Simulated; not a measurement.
# Charge state +1 of B_i (void) in AlN (P6_3mc)

How does the lattice of AlN (P6_3mc) respond to B_i (void) at charge +1, and which states lie at the filling edge? The model is a cell of 72 host atoms with 1 B put in.

Method: plane-wave PAW DFT, r2SCAN; relaxation and single points of a defect supercell at fixed charge in a uniform background.

## Step 1: Starting point

The cell holds 73 atoms: 36 Al, 36 N and 1 B. Cell: a = 9.320 Å, b = 9.320 Å, c = 9.956 Å, α = 90.0°, β = 90.0°, γ = 120.0°. It derives from AlN (space group P6_3mc). Nearest the centre at fractional (0.667, 0.667, 0.345): B73 at 0.00 Å, Al65 at 2.03 Å, N67 at 2.03 Å, Al41 at 2.03 Å, N43 at 2.03 Å, N35 at 2.03 Å, Al33 at 2.03 Å, Al66 at 2.36 Å. The cell carries charge +1.

Structure file:

```xyz
73
Lattice="9.3196 0.0000 0.0000 -4.6598 8.0710 0.0000 0.0000 0.0000 9.9565" Properties=species:S:1:pos:R:3 pbc="T T T"
Al    1.5533    0.8968    2.4852
Al    0.0000    1.7936    4.9743
N     1.5533    0.8968    4.3848
N     0.0000    1.7936    1.8957
Al    1.5533    0.8968    7.4634
Al    0.0000    1.7936    9.9525
N     1.5533    0.8968    9.3631
N     0.0000    1.7936    6.8739
Al    0.0000    3.5871    2.4852
Al   -1.5533    4.4839    4.9743
N     0.0000    3.5871    4.3848
N    -1.5533    4.4839    1.8957
Al    0.0000    3.5871    7.4634
Al   -1.5533    4.4839    9.9525
N     0.0000    3.5871    9.3631
N    -1.5533    4.4839    6.8739
Al   -1.5533    6.2774    2.4852
Al   -3.1065    7.1742    4.9743
N    -1.5533    6.2774    4.3848
N    -3.1065    7.1742    1.8957
Al   -1.5533    6.2774    7.4634
Al   -3.1065    7.1742    9.9525
N    -1.5533    6.2774    9.3631
N    -3.1065    7.1742    6.8739
Al    4.6598    0.8968    2.4852
Al    3.1065    1.7936    4.9743
N     4.6598    0.8968    4.3848
N     3.1065    1.7936    1.8957
Al    4.6598    0.8968    7.4634
Al    3.1065    1.7936    9.9525
N     4.6598    0.8968    9.3631
N     3.1065    1.7936    6.8739
Al    3.1065    3.5871    2.4852
Al    1.5533    4.4839    4.9743
N     3.1065    3.5871    4.3848
N     1.5533    4.4839    1.8957
Al    3.1065    3.5871    7.4634
Al    1.5533    4.4839    9.9525
N     3.1065    3.5871    9.3631
N     1.5533    4.4839    6.8739
Al    1.5533    6.2774    2.4852
Al    0.0000    7.1742    4.9743
N     1.5533    6.2774    4.3848
N     0.0000    7.1742    1.8957
Al    1.5533    6.2774    7.4634
Al    0.0000    7.1742    9.9525
N     1.5533    6.2774    9.3631
N     0.0000    7.1742    6.8739
Al    7.7663    0.8968    2.4852
Al    6.2130    1.7936    4.9743
N     7.7663    0.8968    4.3848
N     6.2130    1.7936    1.8957
Al    7.7663    0.8968    7.4634
Al    6.2130    1.7936    9.9525
N     7.7663    0.8968    9.3631
N     6.2130    1.7936    6.8739
Al    6.2130    3.5871    2.4852
Al    4.6598    4.4839    4.9743
N     6.2130    3.5871    4.3848
N     4.6598    4.4839    1.8957
Al    6.2130    3.5871    7.4634
Al    4.6598    4.4839    9.9525
N     6.2130    3.5871    9.3631
N     4.6598    4.4839    6.8739
Al    4.6598    6.2774    2.4852
Al    3.1065    7.1742    4.9743
N     4.6598    6.2774    4.3848
N     3.1065    7.1742    1.8957
Al    4.6598    6.2774    7.4634
Al    3.1065    7.1742    9.9525
N     4.6598    6.2774    9.3631
N     3.1065    7.1742    6.8739
B     3.1065    5.3807    3.4350
```

Screening for the image-charge correction: ε∞ = (4.49, 4.49, 4.72), ε0 = (8.15, 8.15, 9.65), computed on the host (DFPT, PBEsol, on the r2SCAN cell), and a cell off the functional's own equilibrium shifts the ionic part.

The cell's shortest repeat is 9.3 Å.

## Step 2: Relaxation, r2SCAN

Random displacements of about 0.05 Å break the site symmetry at the start, so that the relaxation can reach a distorted minimum if there is one. Forces are taken at one point at (¼, ¼, ¼). The cell holds 1 electron fewer than the neutral one, with a uniform background that keeps it neutral on the whole.

The input, qp1.relax/input.yaml:

```yaml
crystal:
  lattice:
    - [3.10652185, 3.0e-08, 0.0]
    - [-1.55326095, 2.69032682, 0.0]
    - [0.0, 0.0, 4.97823886]
  atoms:
    - { symbol: Al, position: [0.66666667, 0.33333333, 0.49920333] }
    - { symbol: Al, position: [0.33333333, 0.66666667, 0.99920333] }
    - { symbol: "N", position: [0.66666667, 0.33333333, 0.88079667] }
    - { symbol: "N", position: [0.33333333, 0.66666667, 0.38079667] }
  supercell: [3, 3, 2]
  defects:
    - { interstitial: { symbol: B, position: [0.666667, 0.666667, 0.345] } }
total_charge: 1
basis:
  ecutwfc: 500
  xc_grid: 2
hamiltonian:
  xc: r2scan
  pseudopotentials: { kind: paw, paw: { folder: soft_1 } }
kpoints:
  mp_grid: { grid: [1, 1, 1], shift: [0.25, 0.25, 0.25] }
scf:
  occupations: { method: fixed }
  max_iter: 60
output:
  forces: true
  charged_corrections: { epsilon: [4.49, 4.49, 4.72], static_epsilon: [8.15, 8.15, 9.65] }
relax:
  f_tol: 0.02
  max_steps: 80
  random_displacement: { amplitude: 0.05, seed: 1224 }
checkpoint:
  write: "../qp1.relax.run"
  compress: false
  write_wavefunctions: true
  write_every: 100000
```

Run with:

```
$ dft run input.yaml --threads 4 --pin off --max-ram 7536MiB --backend cpu --events-out ev --progress --plain --runs-dir out
```

Numbers of over 12 decimals in the logs are rounded to 6 here.

Output:

```text
[... repeated set-up lines and file paths are left out, and long positions are rounded to six places ...]
Engine: dft, aarch64-unknown-linux-gnu
Pseudopotentials: kind: paw
Pseudopotential: Al, paw, valence charge 3, recommended cutoff 500 eV (meta_gga), soft_1/Al.paw
Pseudopotential: N, paw, valence charge 5, recommended cutoff 500 eV (meta_gga), soft_1/N.paw
Pseudopotential: B, paw, valence charge 3, recommended cutoff 500 eV (meta_gga), soft_1/B.paw
Functional definition: r2SCAN
  parameter k0 = 0.174
  parameter k1 = 0.065
  parameter a1 = 4.9479
  exchange = r2scan_x(k0 = k0, k1 = k1, a1 = a1)
  correlation = r2scan_c
Crystal: 73 atoms, lattice volume = 748.907 Å³
Basis set: ecut = 500 eV, 18913 PW (Γ), exchange–correlation on 144×144×150 points (8 copies of the dense FFT grid, shifted against one another)
Bands: 218, of which v1, the nominal top of the filled ones, is band 145 counted from 1 (144 counted from 0)
Symmetry: 1 space group operations
k-points: 1
Non-local potential: Al, projectors of the file, l = 0: 2, l = 1: 2, l = 2: 1
Non-local potential: N, projectors of the file, l = 0: 2, l = 1: 2, l = 2: 1
Non-local potential: B, projectors of the file, l = 0: 2, l = 1: 2, l = 2: 1
PAW form: soft (Blöchl's): semilocal exchange-correlation on the pseudo side does not see the compensation charge
PAW frozen core: Al, regenerated for the run's functional (the file was generated under x = pbe(κ = 0.804, μ = 0.219515), c = pbe(β = 0.066725))
PAW frozen core: N, regenerated for the run's functional (the file was generated under x = pbe(κ = 0.804, μ = 0.219515), c = pbe(β = 0.066725))
PAW frozen core: B, regenerated for the run's functional (the file was generated under x = pbe(κ = 0.804, μ = 0.219515), c = pbe(β = 0.066725))
PAW one-centre angular grid: Al, 302 points (default); XC on 160 Gauss nodes
PAW one-centre angular grid: N, 302 points (default); XC on 160 Gauss nodes
PAW one-centre angular grid: B, 302 points (default); XC on 223 of its mesh's 2233 points in the sphere
Initial density: superposition of atomic densities (chi_scale 0.1, normalization cell, long waves kept (reshape's long-wave potential 0.09 eV rms))
Initial wavefunctions: pseudopotential atomic-orbital guess
Functional: x = r2scan, c = r2scan; τ floored in thin density (d = 2e-4 eV/Å³)
SCF iter   1: F=—  HF=-33621.060975 eV  |F-HF|=—  |Δ(HF+E_count)|=         —  Δρ=1.37e-1  dr2=1.74e2  dr2_τ=1.97e1  ethr=3.10e-3  ⟨swp⟩=5.0  Hψ=709  notcnv=0  defer=71
preconditioner: auto → Resta (q_TF=auto, 2.329 Å⁻¹)  ε∞=3.3  [insulator: Δε(μ)=3.293 eV  Ē_g=15.175 eV  n_scr=156 (ndim 8)  ℏωp=23.1 eV  f_vac=0.000  ε∞_Penn≈3.3]
SCF iter   2: F=—  HF=-33577.965646 eV  |F-HF|=—  |Δ(HF+E_count)|=    4.31e1  Δρ=4.75e-2  dr2=1.21e1  dr2_τ=3.93e0  ethr=3.10e-3  ⟨swp⟩=4.0  Hψ=478  notcnv=0  defer=70
SCF iter   3: F=—  HF=-33581.601923 eV  |F-HF|=—  |Δ(HF+E_count)|=    3.64e0  Δρ=2.42e-2  dr2=2.95e0  dr2_τ=1.60e-1  ethr=3.10e-3  ⟨swp⟩=3.0  Hψ=372  notcnv=0  defer=70
SCF iter   4: F=—  HF=-33581.905359 eV  |F-HF|=—  |Δ(HF+E_count)|=   3.03e-1  Δρ=2.95e-3  dr2=5.83e-2  dr2_τ=8.95e-3  ethr=1.02e-3  ⟨swp⟩=3.0  Hψ=298  notcnv=0  defer=71
SCF iter   5: F=—  HF=-33581.901681 eV  |F-HF|=—  |Δ(HF+E_count)|=   3.68e-3  Δρ=1.03e-3  dr2=7.03e-3  dr2_τ=1.24e-3  ethr=2.01e-5  ⟨swp⟩=3.0  Hψ=299  notcnv=0  defer=71
SCF iter   6: F=—  HF=-33581.900686 eV  |F-HF|=—  |Δ(HF+E_count)|=   9.95e-4  Δρ=3.02e-4  dr2=6.07e-4  dr2_τ=8.67e-5  ethr=2.43e-6  ⟨swp⟩=2.0  Hψ=327  notcnv=0  defer=71
SCF iter   7: F=—  HF=-33581.900791 eV  |F-HF|=—  |Δ(HF+E_count)|=   1.05e-4  Δρ=7.06e-5  dr2=3.73e-5  dr2_τ=2.90e-6  ethr=2.09e-7  ⟨swp⟩=2.0  Hψ=260  notcnv=0  defer=71
SCF iter   8: F=-33581.900792 eV  HF=-33581.900797 eV  |F-HF|=4.07e-6  |Δ(HF+E_count)|=   5.49e-6  Δρ=2.76e-5  dr2=5.81e-6  dr2_τ=8.52e-7  ethr=3.45e-9  ⟨swp⟩=4.0  Hψ=589  notcnv=0
SCF 1 converged in 8 iterations: F = -33581.900792 eV  dr2 = 5.81e-6
  greatest PAW one-centre occupation: 0.810 electrons in one spin orbital (limit 2), on the N atom at site 66 (counted from 0), in its partial waves of l = 0
relax step   1: F+E_penalty+E_count = -33581.90079247 eV  Δ(F+E_penalty+E_count) = +0.000e0 eV  max|allowed force component| = 3.266e0 eV/Å  Δτ_max = 0.0000 Å  (8 SCF iters, dr2 threshold 1.00e-5 eV, accepted)
[... the SCF cycles and remarks between the steps are left out from here to the last step ...]
relax step   2: F+E_penalty+E_count = -33584.57287780 eV  Δ(F+E_penalty+E_count) = -2.672e0 eV  max|allowed force component| = 3.119e0 eV/Å  Δτ_max = 0.1037 Å  (6 SCF iters, dr2 threshold 1.00e-4 eV, accepted)
relax step   3: F+E_penalty+E_count = -33586.36821162 eV  Δ(F+E_penalty+E_count) = -1.795e0 eV  max|allowed force component| = 1.579e0 eV/Å  Δτ_max = 0.2000 Å  (6 SCF iters, dr2 threshold 1.00e-4 eV, accepted)
relax step   4: F+E_penalty+E_count = -33586.78607595 eV  Δ(F+E_penalty+E_count) = -4.179e-1 eV  max|allowed force component| = 4.742e-1 eV/Å  Δτ_max = 0.0785 Å  (5 SCF iters, dr2 threshold 1.00e-4 eV, accepted)
relax step   5: F+E_penalty+E_count = -33586.79089891 eV  Δ(F+E_penalty+E_count) = -4.823e-3 eV  max|allowed force component| = 3.304e-1 eV/Å  Δτ_max = 0.0496 Å  (5 SCF iters, dr2 threshold 2.03e-5 eV, accepted)
relax step   6: F+E_penalty+E_count = -33586.80463034 eV  Δ(F+E_penalty+E_count) = -1.373e-2 eV  max|allowed force component| = 8.582e-2 eV/Å  Δτ_max = 0.0222 Å  (5 SCF iters, dr2 threshold 9.85e-6 eV, accepted)
relax step   7: F+E_penalty+E_count = -33586.80515896 eV  Δ(F+E_penalty+E_count) = -5.286e-4 eV  max|allowed force component| = 9.262e-3 eV/Å  Δτ_max = 0.0029 Å  (4 SCF iters, dr2 threshold 4.97e-7 eV, accepted)
iter 1 solved again at ethr=1.19e-10 eV; its pass at ethr=3.10e-3 eV (dr2=3.46e-7 eV) is discarded
SCF iter   1: F=—  HF=-33586.805159 eV  |F-HF|=—  |Δ(HF+E_count)|=         —  Δρ=7.17e-6  dr2=3.46e-7  dr2_τ=4.02e-8  ethr=1.19e-10  ⟨swp⟩=1.0  Hψ=502  notcnv=0  defer=69
SCF iter   2: F=—  HF=-33586.805159 eV  |F-HF|=—  |Δ(HF+E_count)|=   5.13e-8  Δρ=4.04e-6  dr2=1.01e-7  dr2_τ=5.79e-9  ethr=1.19e-10  ⟨swp⟩=2.0  Hψ=258  notcnv=0  defer=69
SCF iter   3: F=-33586.805159 eV  HF=-33586.805159 eV  |F-HF|=2.37e-9  |Δ(HF+E_count)|=   4.21e-8  Δρ=1.53e-6  dr2=1.78e-8  dr2_τ=2.74e-9  ethr=3.45e-11  ⟨swp⟩=3.0  Hψ=512  notcnv=0
SCF 8 converged in 3 iterations: F = -33586.805159 eV  dr2 = 1.78e-8
relax step   8: F+E_penalty+E_count = -33586.80515907 eV  Δ(F+E_penalty+E_count) = -1.129e-7 eV  max|allowed force component| = 9.261e-3 eV/Å  Δτ_max = 0.0000 Å  (3 SCF iters, accepted)
NSCF: frozen V_eff on 1 k-points
the band table was solved once a step of the walk had ended and its energy, with any forces and stress, was formed, with the checks that follow a solve (1222 applications of the Hamiltonian). They found nothing against the state; [...]
iter 1 solved again at ethr=6.13e-12 eV; its pass at ethr=3.10e-3 eV (dr2=1.78e-8 eV) is discarded
SCF iter   1: F=—  HF=-33586.805159 eV  |F-HF|=—  |Δ(HF+E_count)|=         —  Δρ=1.53e-6  dr2=1.78e-8  dr2_τ=2.73e-9  ethr=6.13e-12  ⟨swp⟩=1.0  Hψ=606  notcnv=0
SCF iter   2: F=-33586.805159 eV  HF=-33586.805159 eV  |F-HF|=1.88e-9  |Δ(HF+E_count)|=   1.64e-9  Δρ=8.07e-7  dr2=4.81e-9  dr2_τ=3.37e-10  ethr=6.12e-12  ⟨swp⟩=3.0  Hψ=476  notcnv=0
SCF 9 converged in 2 iterations: F = -33586.805159 eV  dr2 = 4.81e-9
NSCF: frozen V_eff on 1 k-points
the band table was solved once a step of the walk had ended and its energy, with any forces and stress, was formed, with the checks that follow a solve (786 applications of the Hamiltonian). They found nothing against the state; [...]
SCF converged after 2 iterations
Free energy (F): -33586.805159 eV
Harris-Foulkes:  -33586.805159 eV  (|F-HF|=1.88e-9)
Internal energy: -33586.805159 eV  (E = F + TS)
E sigma→0 (E₀):  -33586.805159 eV
Fermi energy:    9.259057 eV
--- Per-component energies (eV) ---
  E_band       = 433.797772
  E_kinetic    = 5722.941880
  E_local      = -7637.418320  (includes V_loc(G=0)·N_el)
  E_nonlocal   = 1576.186362
  E_hartree    = 2854.138480
  E_xc         = -3492.162798
  E_vxc        = -4277.194948  (∫ρ·V_xc dr)
  E_paw        = -21857.797087  (= ΣΔE_a)
  E_vpaw       = -887.215975  (= ΣTr[D̂ρ^β])
  E_aug_tail   = 0.000398  (compensation charges beyond the density's cutoff)
  E_vtau       = 228.221450  (kinetic-family band-sum trace: ∫τ·v_τ [+ j·A + Jᵃ·Aᵃ] dr)
  E_ewald      = -10749.447408
  E_core_change = -3.246667  (= ΣΔE_core)
  E_smearing   = -0.000000  (= −TS)
  E_closure    = -0.000000  (closes the sum)
  E_deformation_potential = 17.422895  (in the stress; not in F)
  Σ components = -33586.805159   (vs F -33586.805159, Δ=0.00e0)
--- Forces (eV/Å), atoms counted from 1 ---
  atom   1  Al    -0.00330792     0.00110568     0.00426578
  atom   2  Al    -0.00196288    -0.00175663    -0.00084027
  [... 30 atoms left out ...]
  atom  33  Al    -0.00119708    -0.00338916    -0.00302192
  [... 1 atom left out ...]
  atom  35  N     -0.00069260    -0.00707995     0.00246099
  [... 5 atoms left out ...]
  atom  41  Al    -0.00528006     0.00506040     0.00172491
  [... 1 atom left out ...]
  atom  43  N     -0.00929928     0.00482452     0.00177401
  [... 16 atoms left out ...]
  atom  60  N      0.00452327    -0.00082221    -0.00039585
  [... 4 atoms left out ...]
  atom  65  Al     0.00060462     0.00148998    -0.00123861
  atom  66  Al    -0.00050357    -0.00030499     0.00361779
  atom  67  N      0.00506183     0.00482118     0.00339848
  atom  68  N      0.00204320    -0.00251216     0.00024097
  [... 4 atoms left out ...]
  atom  73  B      0.00033241     0.00036989    -0.00435414
  max |Σ_I F_I| component: 1.93e-2 eV/Å
--- Charged-cell corrections in eV (Makov–Payne, q = +1.000 e, ε = [8.150, 8.150, 9.650]) ---
  F (periodic)     = -33586.805159  (uncorrected; the corrections below are reported, never added to it)
  E_corr1          = +0.262777  (monopole, q²α_M/2ε̄L, of the cell on which ε is isotropic)
  F Makov-Payne    = -33586.542382  (F + E_corr1; no measured alignment; for a localised charge, not one spread in a band: unchecked)
  no potential alignment in this run, which stands beside a crystal: run the host's input off dft write-host-input, and read the two finished runs by dft place-levels (neither reads a slab, a wire or a sheet, whose cell leaves a vacuum)
--- Band table (eV) ---
  k-point 0: bands = ["-9.8385", "-8.6425", "-8.4745", "-8.3036", [... 210 left out ...] "17.9305", "17.9658", "18.1409", "18.2506"]
--- Relaxed structure (8 steps of the walk, 8 accepted, 0 SCFs on fresh bases) ---
  F+E_penalty+E_count = -33586.80515907 eV   max|allowed force component| = 9.261e-3 eV/Å
  atoms:
    - { symbol: Al, position: [0.222274, 0.111420, 0.247154] }
    - { symbol: Al, position: [0.111056, 0.222588, 0.498742] }
    [... 30 atoms left out ...]
    - { symbol: Al, position: [0.564116, 0.460986, 0.240760] }
    [... 1 atom left out ...]
    - { symbol: N, position: [0.566998, 0.466843, 0.442913] }
    [... 5 atoms left out ...]
    - { symbol: Al, position: [0.564124, 0.769386, 0.240687] }
    [... 1 atom left out ...]
    - { symbol: N, position: [0.566761, 0.766762, 0.442675] }
    [... 16 atoms left out ...]
    - { symbol: N, position: [0.783325, 0.550490, 0.180127] }
    [... 4 atoms left out ...]
    - { symbol: Al, position: [0.872672, 0.769614, 0.240747] }
    - { symbol: Al, position: [0.786124, 0.904771, 0.512561] }
    - { symbol: N, position: [0.866750, 0.766689, 0.442936] }
    - { symbol: N, position: [0.783322, 0.899112, 0.179804] }
    [... 4 atoms left out ...]
    - { symbol: B, position: [0.666904, 0.666714, 0.388988] }
```

Wall time 98 s (4 threads of Arm Neoverse V1, shared host); peak memory 1.6 GiB.

Relaxation path:

```
step  energy less that of the first step (eV)  largest force component (eV/Å)
   1                                   0.0000                          3.2661
   2                                  -2.6721                          3.1189
   3                                  -4.4674                          1.5790
   4                                  -4.8853                          0.4742
   5                                  -4.8901                          0.3304
   6                                  -4.9038                          0.0858
   7                                  -4.9044                          0.0093
   8                                  -4.9044                          0.0093
```

The atoms that moved most (Å, from the sites as typed, ahead of the random displacement, the mean shift of all atoms taken out):

```
atom      dx      dy      dz  length
 B73  -0.001   0.001   0.439   0.439
 N67  -0.158  -0.089   0.026   0.183
Al34  -0.111  -0.065   0.130   0.183
 N35  -0.001   0.181   0.026   0.183
Al66   0.001   0.128   0.130   0.183
Al58   0.109  -0.063   0.129   0.180
 N43   0.153  -0.089   0.023   0.178
Al41   0.116  -0.068  -0.088   0.160
```

The largest force component ends at 0.0093 eV/Å, within the tolerance of 0.02 eV/Å. The energy fell by 4.90 eV, counted from the randomly displaced start.

Neighbours of B73 at the end:

```
atom  distance (Å)
 N67         1.700
 N35         1.700
 N43         1.702
Al41         2.220
Al33         2.222
Al65         2.222
Al58         2.281
Al66         2.282
Al34         2.282
```

[end of part 1 of 2]

[Logs are printed without paths, hosts, clocks, repeated set-up lines and the standing remarks that a program may print on its own settings, such as how far it seeks lower states.]

[Hosts, paths, dates, database ids (printed as entryN), source tags and the programs' standing remarks are cut or masked in the printed files.]

[A defect's name tells the site on which it was built; relaxed atoms can leave that site.]

[For some hosts the program warned that the k-mesh of the response run may be too coarse for force constants and the static dielectric constant; such warnings are not shown here.]
